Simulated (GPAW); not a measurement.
# Quasiparticle gap of MgO (P6_3mc) in GPAW

Wanted: ground state, empty states, screening and self-energy for MgO (P6_3mc).

Calculated with GPAW 26.7.0; LDA and many-body steps on it, plane waves.

### Step 1. The starting structure

It takes space group P6_3mc (No. 186, hexagonal). The conventional cell has a = 3.308 Å, b = 3.308 Å, c = 4.983 Å, α = 90.00°, β = 90.00°, γ = 120.00°. Mg has 4 O at 1.97 to 1.99 Å nearest. O has 4 Mg at 1.97 to 1.99 Å nearest. Farther neighbours and most contacts between anions are not listed.

The cell and positions are those that the Materials Project relaxed with its own functionals (PBE, PBE+U or r2SCAN), kept fixed. This is not the form that MgO usually takes at ambient conditions.

### Step 2. Ground state

This step: GPAW 26.7.0; DFT, LDA, plane waves, PAW.

The ground-state density comes first.

The input, run.py:

```python
import json
import numpy as np
from gpaw.mpi import world
from ase import Atoms
from gpaw import GPAW, PW, FermiDirac

atoms = Atoms(['Mg', 'Mg', 'O', 'O'],
    cell=[[3.3077869865, 0.0000000000, 0.0000000000],
      [-1.6538934933, 2.8646275606, 0.0000000000],
      [0.0000000000, 0.0000000000, 4.9828816700]],
    scaled_positions=[[0.3333333333, 0.6666666667, 0.0021597400],
      [0.6666666667, 0.3333333333, 0.5021597400],
      [0.3333333333, 0.6666666667, 0.4024402600],
      [0.6666666667, 0.3333333333, 0.9024402600]],
    pbc=(True, True, True))
calc = GPAW(mode=PW(600),
    xc='LDA',
    kpts={'size': (9, 9, 6), 'gamma': True},
    occupations=FermiDirac(0.001),
    nbands=-8,
    convergence={'density': 1e-6, 'bands': -3},
    maxiter=100,
    txt='gs.txt')
atoms.calc = calc
res = {'energy': atoms.get_potential_energy()}
kpts = calc.get_ibz_k_points()
res['kpts'] = kpts
res['eigenvalues'] = [calc.get_eigenvalues(kpt=k) for k in range(len(kpts))]
res['n_electrons'] = calc.get_number_of_electrons()
calc.write('gs.gpw')

if world.rank == 0:
    with open('result.json', 'w') as f:
        json.dump(res, f, default=lambda x: x.tolist())
```

Launch:

```sh
mpirun -n 4 gpaw python run.py
```

Numbers of over 12 decimals in the logs are rounded to 6 here.

The log of the run:

```text
__  _  _
 | _ |_)|_||  |
 |__||  | ||/\| - 26.7.0

Input parameters:
  mode=PW(ecut=600.0),
  convergence={'density': 1e-06, 'bands': -3},
  kpts=MonkhorstPack(size=(9, 9, 6), gamma=True),
  maxiter=100,
  nbands=-8,
  occupations=Occupations(name='fermi-dirac', width=0.001, fixmagmom=False),
  xc=XC(name='LDA')
  [... matrices ...]
Diagonalizing LCAO Hamiltonian
Converting LCAO to pw mode

           O

           Mg
        O

        Mg

Atoms  # Å, Bohr magnetons
|   | symbol |         x |        y |        z |    initial magnetic moments |
| 0 |     Mg | -0.000000 | 1.909752 | 0.010762 | ( 0.0000,  0.0000,  0.0000) |
| 1 |     Mg |  1.653893 | 0.954876 | 2.502203 | ( 0.0000,  0.0000,  0.0000) |
| 2 |      O | -0.000000 | 1.909752 | 2.005312 | ( 0.0000,  0.0000,  0.0000) |
| 3 |      O |  1.653893 | 0.954876 | 4.496753 | ( 0.0000,  0.0000,  0.0000) |

Unit cell  # Å
| periodic |         x |        y |        z |  lengths |     angles |
|      yes |  3.307787 | 0.000000 | 0.000000 | 3.307787 |  90.000000 |
|      yes | -1.653893 | 2.864628 | 0.000000 | 3.307787 |  90.000000 |
|      yes |  0.000000 | 0.000000 | 4.982882 | 4.982882 | 120.000000 |

Number of symmetries: 6
Symmetry operations  # r_c * U_cc + t_c -> r_c
|   | kind |            matrix            |
| 0 |  σ   |  1, 1, 0,  0,-1, 0,  0, 0, 1 |
| 1 |  E   |  1, 0, 0,  0, 1, 0,  0, 0, 1 |
| 2 |  C3  |  0, 1, 0, -1,-1, 0,  0, 0, 1 |
| 3 |  σ   |  0,-1, 0, -1, 0, 0,  0, 0, 1 |
| 4 |  σ   | -1, 0, 0,  1, 1, 0,  0, 0, 1 |
| 5 |  C3  | -1,-1, 0,  1, 0, 0,  0, 0, 1 |

BZ-sampling:
  Number of BZ points: 486
  Number of IBZ points: 62

  Monkhorst-Pack size: [9, 9, 6]
  Monkhorst-Pack shift: [0.0, 0.0, 0.083333]

K-points  # in reciprocal-cell coordinates
|     |                                coordinates |     weight |
|   0 | (  0.00000000,   0.00000000,   0.00000000) | 0.00205761 |
|   1 | (  0.00000000,   0.00000000,   0.16666667) | 0.00411523 |
|   2 | (  0.00000000,   0.00000000,   0.33333333) | 0.00411523 |
|   3 | (  0.00000000,   0.00000000,   0.50000000) | 0.00205761 |
|   4 | (  0.11111111,   0.00000000,  -0.33333333) | 0.01234568 |
|   5 | (  0.11111111,   0.00000000,  -0.16666667) | 0.01234568 |
|   6 | (  0.11111111,   0.00000000,   0.00000000) | 0.01234568 |
|   7 | (  0.11111111,   0.00000000,   0.16666667) | 0.01234568 |
|   8 | (  0.11111111,   0.00000000,   0.33333333) | 0.01234568 |
|   9 | (  0.11111111,   0.00000000,   0.50000000) | 0.01234568 |
| ... |                                            |            |
|  61 | (  0.44444444,   0.44444444,   0.50000000) | 0.01234568 |

Plane wave coefficients: 1604
Cutoff: 600.0 eV

Spin-components: 1 (collinear spins)
Bands:           24
Projectors:      20
Spin-degeneracy: 2
Datatype:        complex128

  Storage: CPU
  Wave functions: 37_307_136 bytes (9_326_784 per core)
  Projectors: 35_752_672 bytes (8_938_168 per core)
  [... matrices ...]
Parallelization:
  kpt:    4
  domain: 1
  band:   1

Density:
  Valence electrons: 32.0
  Components: 1
  Grid points: [20 20 30]
  Charge: 0.0  # |e|

Potential:
  Grid points: [20 20 30]

species:
  Mg:
    name:    Magnesium
    Z:       12.0
    valence: 10
    core:    2
    charge:  0.0  # [|e|]
    compensation charges:
      type: gauss
      rc: 0.33  # [Å]
      lmax: 2
    cutoffs:
      filter: 1.86  # [Å]
      core: 0.54  # [Å]
    projectors
    | kind |    occ | energy [eV] | rcut [Å] |
    |   2s |  2.000 |     -79.291 |    1.090 |
    |   3s |  2.000 |      -4.782 |    1.090 |
    |   2p |  6.000 |     -46.725 |    1.085 |
    |   3p |  0.000 |      -1.374 |    1.085 |
    |    d |        |       0.000 |    1.037 |

    Using partial waves for Mg as LCAO basis

  O:
    name:    Oxygen
    Z:       8.0
    valence: 6
    core:    2
    charge:  0.0  # [|e|]
    compensation charges:
      type: gauss
      rc: 0.21  # [Å]
      lmax: 2
    cutoffs:
      filter: 1.17  # [Å]
      core: 0.83  # [Å]
    projectors
    | kind |    occ | energy [eV] | rcut [Å] |
    |   2s |  2.000 |     -23.752 |    0.688 |
    |   2p |  4.000 |      -9.195 |    0.598 |
    |    s |        |       3.459 |    0.688 |
    |    p |        |      18.016 |    0.598 |
    |    d |        |       0.000 |    0.619 |

    Using partial waves for O as LCAO basis

Reference energy: -14910.276170  # eV

eigensolver:
  PPCG
  Converge bands: -3
  niter=2

density mixing:
  MSR1-Mixer
  Pratt-step length: 0.05
  Maximum mixing coefficient: 0.75
  Old densities: 10
  SVD Regularization: 0.005
  Good broyden scale: 1.0
  Trust region scale: 1.0
  Backstep threshold: 4.0
  History deletion threshold: 6.0
  Fourier metric: weight=20.0, sigma=0.015

occupation numbers:
  Fermi-Dirac:
    width: 0.0010  # eV

poisson solver:
  ecut: 4800.0  # eV

xc functional:
  name: None

Initialization done in: 1.532 s

convergence criteria:
- Maximum integral of absolute [dens]ity change: 1e-06 electrons / valence electron
- Maximum [total energy] change in last 3 cyles: 0.0005 eV / valence electron
- Maximum integral of absolute [eigenst]ate change: 4e-08 eV^2 / valence electron
maximum number of iterations: 100

SCF iterations
|iter     |     time |      energy | eigst |  dens |
|iter:   1|  |  -30.156001 | +0.78 |       |
|iter:   2|  |  -29.155560 | -0.98 | -0.92 |
|iter:   3|  |  -26.490351 | -0.61 | -0.98 |
|iter:   4|  |  -26.453704 | -2.97 | -1.51 |
|iter:   5|  |  -26.442064 | -3.06 | -1.78 |
|iter:   6|  |  -26.442081c| -5.40 | -2.97 |
|iter:   7|  |  -26.442091c| -6.05 | -3.31 |
|iter:   8|  |  -26.442091c| -7.46c| -4.70 |
|iter:   9|  |  -26.442091c| -8.33c| -5.48 |
|iter:  10|  |  -26.442091c| -8.95c| -5.93 |
|iter:  11|  |  -26.442091c| -9.43c| -7.08c|

Converged in 11 steps
SCF loop duration: 8.689 s (0.790 s/step)
Energy contributions relative to reference atoms: (reference = -14910.276170)
  [... matrices ...]
Energy contributions:
  Kinetic:          19.899037
  Coulomb:         -17.616073
  Zero:              0.083601
  External:          0.000000
  Xc:              -28.808656
  Entropy:          -0.000000
  Spinorbit:         0.000000
  ----------------------------
  Free energy:     -26.442091
  Extrapolated:    -26.442091

dipole moment: (0.000000, 0.000001, -4.363296)  # |e|*Ang

Fermi level: 2.167
Eigenvalues  # (at kpt = [0.000, 0.000, 0.000])
| band index |      eig [eV] | occ [0-2] |
|          0 |       -68.999 |     2.000 |
|        ... |               |           |
|          8 |       -13.845 |     2.000 |
|          9 |       -12.980 |     2.000 |
|         10 |        -1.212 |     2.000 |
|         11 |         1.324 |     2.000 |
|         12 |         1.324 |     2.000 |
|         13 |         1.672 |     2.000 |
|         14 |         1.672 |     2.000 |
|         15 |         2.127 |     2.000 |
|         16 |         5.493 |     0.000 |
|         17 |        10.456 |     0.000 |
|         18 |        12.302 |     0.000 |
|         19 |        15.964 |     0.000 |
|         20 |        15.964 |     0.000 |
|         21 |        17.971 |     0.000 |
|         22 |        18.303 |     0.000 |
|         23 |        18.303 |     0.000 |

Gap: 3.366 eV
Transition (v -> c):
  (s=0, k=0, n=15, [0.00, 0.00, 0.00]) -> (s=0, k=0, n=16, [0.00, 0.00, 0.00])
No difference between direct/indirect transitions
# Writing to gs.gpw (mode='')
  [... matrices ...]
```

Elapsed: 12 s, on 4 MPI ranks of Arm Neoverse V1, shared host; peak memory 0.8 GiB.

Numbers from this step:

```yaml
total_energy: -26.44 eV
gap: 3.366 eV
k_of_the_valence_top: 0, 0, 0
k_of_the_conduction_bottom: 0, 0, 0
least_direct_gap: 3.366 eV
```

The gap is direct, at Γ.

### Step 3. Bands along the symmetry lines

Levels along a band path, at the cheap level, show where the edges lie and whether the meshes to come will hold them.

The input, run.py:

```python
import json
import numpy as np
from gpaw.mpi import world
from gpaw import GPAW

path = [[0.000000, 0.000000, 0.000000],
    [0.062500, 0.000000, 0.000000],
    [0.125000, 0.000000, 0.000000],
    [0.187500, 0.000000, 0.000000],
    [0.250000, 0.000000, 0.000000],
    [0.312500, 0.000000, 0.000000],
    [0.375000, 0.000000, 0.000000],
    [0.437500, 0.000000, 0.000000],
    [0.500000, 0.000000, 0.000000],
    [0.479167, 0.041667, 0.000000],
    [0.458333, 0.083333, 0.000000],
    [0.437500, 0.125000, 0.000000],
    [0.416667, 0.166667, 0.000000],
    [0.395833, 0.208333, 0.000000],
    [0.375000, 0.250000, 0.000000],
    [0.354167, 0.291667, 0.000000],
    [0.333333, 0.333333, 0.000000],
    [0.291667, 0.291667, 0.000000],
    [0.250000, 0.250000, 0.000000],
    [0.208333, 0.208333, 0.000000],
    [0.166667, 0.166667, 0.000000],
    [0.125000, 0.125000, 0.000000],
    [0.083333, 0.083333, 0.000000],
    [0.041667, 0.041667, 0.000000],
    [0.000000, 0.000000, 0.000000],
    [0.000000, 0.000000, 0.062500],
    [0.000000, 0.000000, 0.125000],
    [0.000000, 0.000000, 0.187500],
    [0.000000, 0.000000, 0.250000],
    [0.000000, 0.000000, 0.312500],
    [0.000000, 0.000000, 0.375000],
    [0.000000, 0.000000, 0.437500],
    [0.000000, 0.000000, 0.500000],
    [0.062500, 0.000000, 0.500000],
    [0.125000, 0.000000, 0.500000],
    [0.187500, 0.000000, 0.500000],
    [0.250000, 0.000000, 0.500000],
    [0.312500, 0.000000, 0.500000],
    [0.375000, 0.000000, 0.500000],
    [0.437500, 0.000000, 0.500000],
    [0.500000, 0.000000, 0.500000],
    [0.479167, 0.041667, 0.500000],
    [0.458333, 0.083333, 0.500000],
    [0.437500, 0.125000, 0.500000],
    [0.416667, 0.166667, 0.500000],
    [0.395833, 0.208333, 0.500000],
    [0.375000, 0.250000, 0.500000],
    [0.354167, 0.291667, 0.500000],
    [0.333333, 0.333333, 0.500000],
    [0.291667, 0.291667, 0.500000],
    [0.250000, 0.250000, 0.500000],
    [0.208333, 0.208333, 0.500000],
    [0.166667, 0.166667, 0.500000],
    [0.125000, 0.125000, 0.500000],
    [0.083333, 0.083333, 0.500000],
    [0.041667, 0.041667, 0.500000],
    [0.000000, 0.000000, 0.500000],
    [0.500000, 0.000000, 0.500000],
    [0.500000, 0.000000, 0.437500],
    [0.500000, 0.000000, 0.375000],
    [0.500000, 0.000000, 0.312500],
    [0.500000, 0.000000, 0.250000],
    [0.500000, 0.000000, 0.187500],
    [0.500000, 0.000000, 0.125000],
    [0.500000, 0.000000, 0.062500],
    [0.500000, -0.000000, 0.000000],
    [0.333333, 0.333333, 0.500000],
    [0.333333, 0.333333, 0.437500],
    [0.333333, 0.333333, 0.375000],
    [0.333333, 0.333333, 0.312500],
    [0.333333, 0.333333, 0.250000],
    [0.333333, 0.333333, 0.187500],
    [0.333333, 0.333333, 0.125000],
    [0.333333, 0.333333, 0.062500],
    [0.333333, 0.333333, 0.000000]]
calc = GPAW('gs.gpw').fixed_density(kpts=path,
    symmetry='off',
    nbands=26,
    convergence={'bands': 22},
    txt='bands.txt')
res = {}
kpts = calc.get_ibz_k_points()
res['kpts'] = kpts
res['eigenvalues'] = [calc.get_eigenvalues(kpt=k) for k in range(len(kpts))]
res['n_electrons'] = calc.get_number_of_electrons()

if world.rank == 0:
    with open('result.json', 'w') as f:
        json.dump(res, f, default=lambda x: x.tolist())
```

Launch:

```sh
mpirun -n 4 gpaw python run.py
```

The log of the run:

```text
Diagonalizing LCAO Hamiltonian
Converting LCAO to pw mode
convergence criteria:
- Maximum integral of absolute [eigenst]ate change: 4e-08 eV^2 / valence electron
maximum number of iterations: 100

SCF iterations
|iter     |     time |      energy | eigst |  dens |
|iter:   1|  |             | +1.00 |       |
|iter:   2|  |             | -0.65 |       |
|iter:   3|  |             | -1.42 |       |
|iter:   4|  |             | -3.24 |       |
|iter:   5|  |             | -4.35 |       |
|iter:   6|  |             | -5.90 |       |
|iter:   7|  |             | -6.85 |       |
|iter:   8|  |             | -8.04c|       |
SCF steps: 8
  __  _  _
 | _ |_)|_||  |
 |__||  | ||/\| - 26.7.0

Input parameters:
  mode=PW(ecut=600.0),
  convergence={'bands': 22},
  gpts=array([20, 20, 30]),
  kpts=KPoints(kpts=array([[ 0.      ,  0.      ,  0.      ],
         [ 0.0625  ,  0.      ,  0.      ],
         [ 0.125   ,  0.      ,  0.      ],
         [ 0.1875  ,  0.      ,  0.      ],
[...]
[ 0.479167,  0.041667,  0.      ],
         [ 0.458333,  0.083333,  0.      ],
[...]
[ 0.416667,  0.166667,  0.      ],
[...]
[ 0.5     ,  0.      ,  0.0625  ],
         [ 0.5     , -0.      ,  0.      ],
[...]
[ 0.333333,  0.333333,  0.125   ],
         [ 0.333333,  0.333333,  0.0625  ],
         [ 0.333333,  0.333333,  0.      ]])),
  maxiter=100,
  nbands=26,
  occupations=Occupations(name='fermi-dirac', width=0.001, fixmagmom=False),
  parallel={},
  symmetry=Symmetry(point_group=False, time_reversal=False),
  xc=XC(name='LDA')
```

The job ended after 12 s (4 MPI ranks; peak memory 0.85 GiB).

This step gave:

* gap: 3.366 eV
* k of the valence top: 0, 0, 0
* k of the conduction bottom: 0, 0, 0
* least direct gap: 3.366 eV

The gap is 3.366 eV, as in the run before at this level.

The electronic bands at the labelled points (eV, zero at the top of the highest filled band):

| point | band 13 | band 14 | band 15 | band 16 | band 17 | band 18 | band 19 | band 20 |
| --- | --- | --- | --- | --- | --- | --- | --- | --- |
| Γ | -0.80 | -0.45 | -0.45 | 0.00 | 3.37 | 8.33 | 10.17 | 13.84 |
| halfway | -1.53 | -1.10 | -0.47 | -0.25 | 5.45 | 9.13 | 9.83 | 10.99 |
| M | -1.80 | -1.34 | -0.86 | -0.53 | 7.59 | 7.90 | 9.06 | 10.55 |
| halfway | -1.74 | -1.58 | -0.95 | -0.88 | 7.86 | 8.13 | 9.24 | 10.49 |
| K | -2.00 | -1.32 | -1.24 | -1.24 | 8.11 | 8.16 | 9.96 | 9.96 |
| halfway | -1.84 | -1.09 | -0.66 | -0.33 | 5.95 | 8.99 | 10.21 | 10.51 |
| Γ | -0.80 | -0.45 | -0.45 | 0.00 | 3.37 | 8.33 | 10.17 | 13.84 |
| halfway | -0.76 | -0.76 | -0.51 | -0.51 | 4.26 | 7.43 | 11.13 | 13.89 |
| A | -0.63 | -0.63 | -0.63 | -0.63 | 5.87 | 5.87 | 12.99 | 12.99 |
| halfway | -0.82 | -0.82 | -0.80 | -0.80 | 6.78 | 6.78 | 11.36 | 11.36 |
| L | -0.96 | -0.96 | -0.74 | -0.74 | 7.19 | 7.19 | 10.62 | 10.62 |
| halfway | -1.57 | -1.57 | -0.49 | -0.49 | 7.67 | 7.67 | 10.31 | 10.31 |
| H | -2.16 | -2.16 | -0.40 | -0.40 | 8.29 | 8.29 | 9.73 | 9.73 |
| halfway | -1.10 | -1.10 | -0.66 | -0.66 | 7.02 | 7.02 | 11.11 | 11.11 |
| A | -0.63 | -0.63 | -0.63 | -0.63 | 5.87 | 5.87 | 12.99 | 12.99 |
| jump to L | -0.96 | -0.96 | -0.74 | -0.74 | 7.19 | 7.19 | 10.62 | 10.62 |
| halfway | -1.38 | -1.23 | -0.66 | -0.60 | 7.28 | 7.49 | 9.99 | 10.63 |
| M | -1.80 | -1.34 | -0.86 | -0.53 | 7.59 | 7.90 | 9.06 | 10.55 |
| jump to H | -2.16 | -2.16 | -0.40 | -0.40 | 8.29 | 8.29 | 9.73 | 9.73 |
| halfway | -2.44 | -1.59 | -0.73 | -0.73 | 8.18 | 8.27 | 9.85 | 9.85 |
| K | -2.00 | -1.32 | -1.24 | -1.24 | 8.11 | 8.16 | 9.96 | 9.96 |

The electronic bands as a text plot (rows in eV, shown from -8.0 to 9.4 only):

```
    9.0 | +++++++++     +++++                               +
    8.3 |+    ++ +++++++     +++              +++            ++++
    7.6 |      ++++    +        +          +++   ++     +++++
    6.8 |     +         +        +   ++++++        ++   ++
    6.1 |    +           +        +++                +++
    5.4 |   +             +      +
    4.7 |  +
    3.9 | +                +++ ++
    3.2 |+                    +
    2.5 |
    1.8 |
    1.0 |
    0.3 |*                   **
   -0.4 |**********    ***************   **********************
   -1.1 |*************************   ********     ****  *****  **
   -1.8 |  ****************       ***        *****    **   **** *
   -2.6 |   *** **  *******      *   ***     *********   ********
   -3.3 |***   *****       ******       *****           *****
   -4.0 |
   -4.7 |
   -5.5 |
   -6.2 |
   -6.9 |
   -7.6 |
         Γ      M    K        Γ   A       L    H       A|L M|H  K
```

### Step 4. Empty states on the mesh, 3×3×4 mesh, 168 bands

The sums over transitions need many empty states on a uniform mesh; this step solves for them.

The input, run.py:

```python
import json
import numpy as np
from gpaw.mpi import world
from gpaw import GPAW

calc = GPAW('gs.gpw').fixed_density(kpts={'size': (3, 3, 4), 'gamma': True},
    parallel={'domain': 1, 'band': 1},
    txt='nscf.txt')
calc.diagonalize_full_hamiltonian(nbands=168)
calc.write('full.gpw', mode='all')
res = {}
kpts = calc.get_ibz_k_points()
res['kpts'] = kpts
res['eigenvalues'] = [calc.get_eigenvalues(kpt=k) for k in range(len(kpts))]
res['n_electrons'] = calc.get_number_of_electrons()

if world.rank == 0:
    with open('result.json', 'w') as f:
        json.dump(res, f, default=lambda x: x.tolist())
```

Launch:

```sh
mpirun -n 4 gpaw python run.py
```

The log of the run:

```text
Diagonalizing LCAO Hamiltonian
Converting LCAO to pw mode
convergence criteria:
- Maximum integral of absolute [eigenst]ate change: 4e-08 eV^2 / valence electron
maximum number of iterations: 100

SCF iterations
|iter     |     time |      energy | eigst |  dens |
|iter:   1|  |             | +0.93 |       |
|iter:   2|  |             | -0.95 |       |
|iter:   3|  |             | -1.80 |       |
[...]
|iter:   7|  |             | -5.83 |       |
|iter:   8|  |             | -6.99 |       |
|iter:   9|  |             | -7.59c|       |
SCF steps: 9
  __  _  _
 | _ |_)|_||  |
 |__||  | ||/\| - 26.7.0

Input parameters:
  mode=PW(ecut=600.0),
  convergence={'density': 1e-06, 'bands': -3},
  gpts=array([20, 20, 30]),
  kpts=MonkhorstPack(size=(3, 3, 4), gamma=True),
  maxiter=100,
  nbands=24,
  occupations=Occupations(name='fermi-dirac', width=0.001, fixmagmom=False),
  parallel={'domain': 1, 'band': 1},
  xc=XC(name='LDA')
Matrix size: 1610x1610
# Writing to full.gpw (mode='all')
  [... matrices ...]

timing:  # [seconds]
  Total: 12.604  # ━━━━━━━━━━━━━━━━━━━━━━━━━━━━━━━━━━━━━━━━━━━━━━━━━━━━━━━━━━
```

Wall time 17 s (4 MPI ranks); peak memory 1.5 GiB.

Numbers from this step:

```
gap                                                           : 3.366 eV
k of the valence top                                          : 0, 0, 0
k of the conduction bottom                                    : 0, 0, 0
least direct gap                                              : 3.366 eV
k points computed                                             : 10
lowest point of the top converged band, above the valence top : 118.0860 eV
```

On this mesh the gap is 3.366 eV.

[end of part 1 of 2]

[Paths, hosts, dates, memory and timing lines, banners, echoed tables and standing remarks are left out of the program output.]

[Logs are printed without paths, hosts, clocks, repeated set-up lines and the standing remarks that a program may print on its own settings, such as how far it seeks lower states.]

[Runs of the session that timed out or met a known fault of the program may be left out.]

[Hosts, paths, dates, database ids (printed as entryN), source tags and the programs' standing remarks are cut or masked in the printed files.]
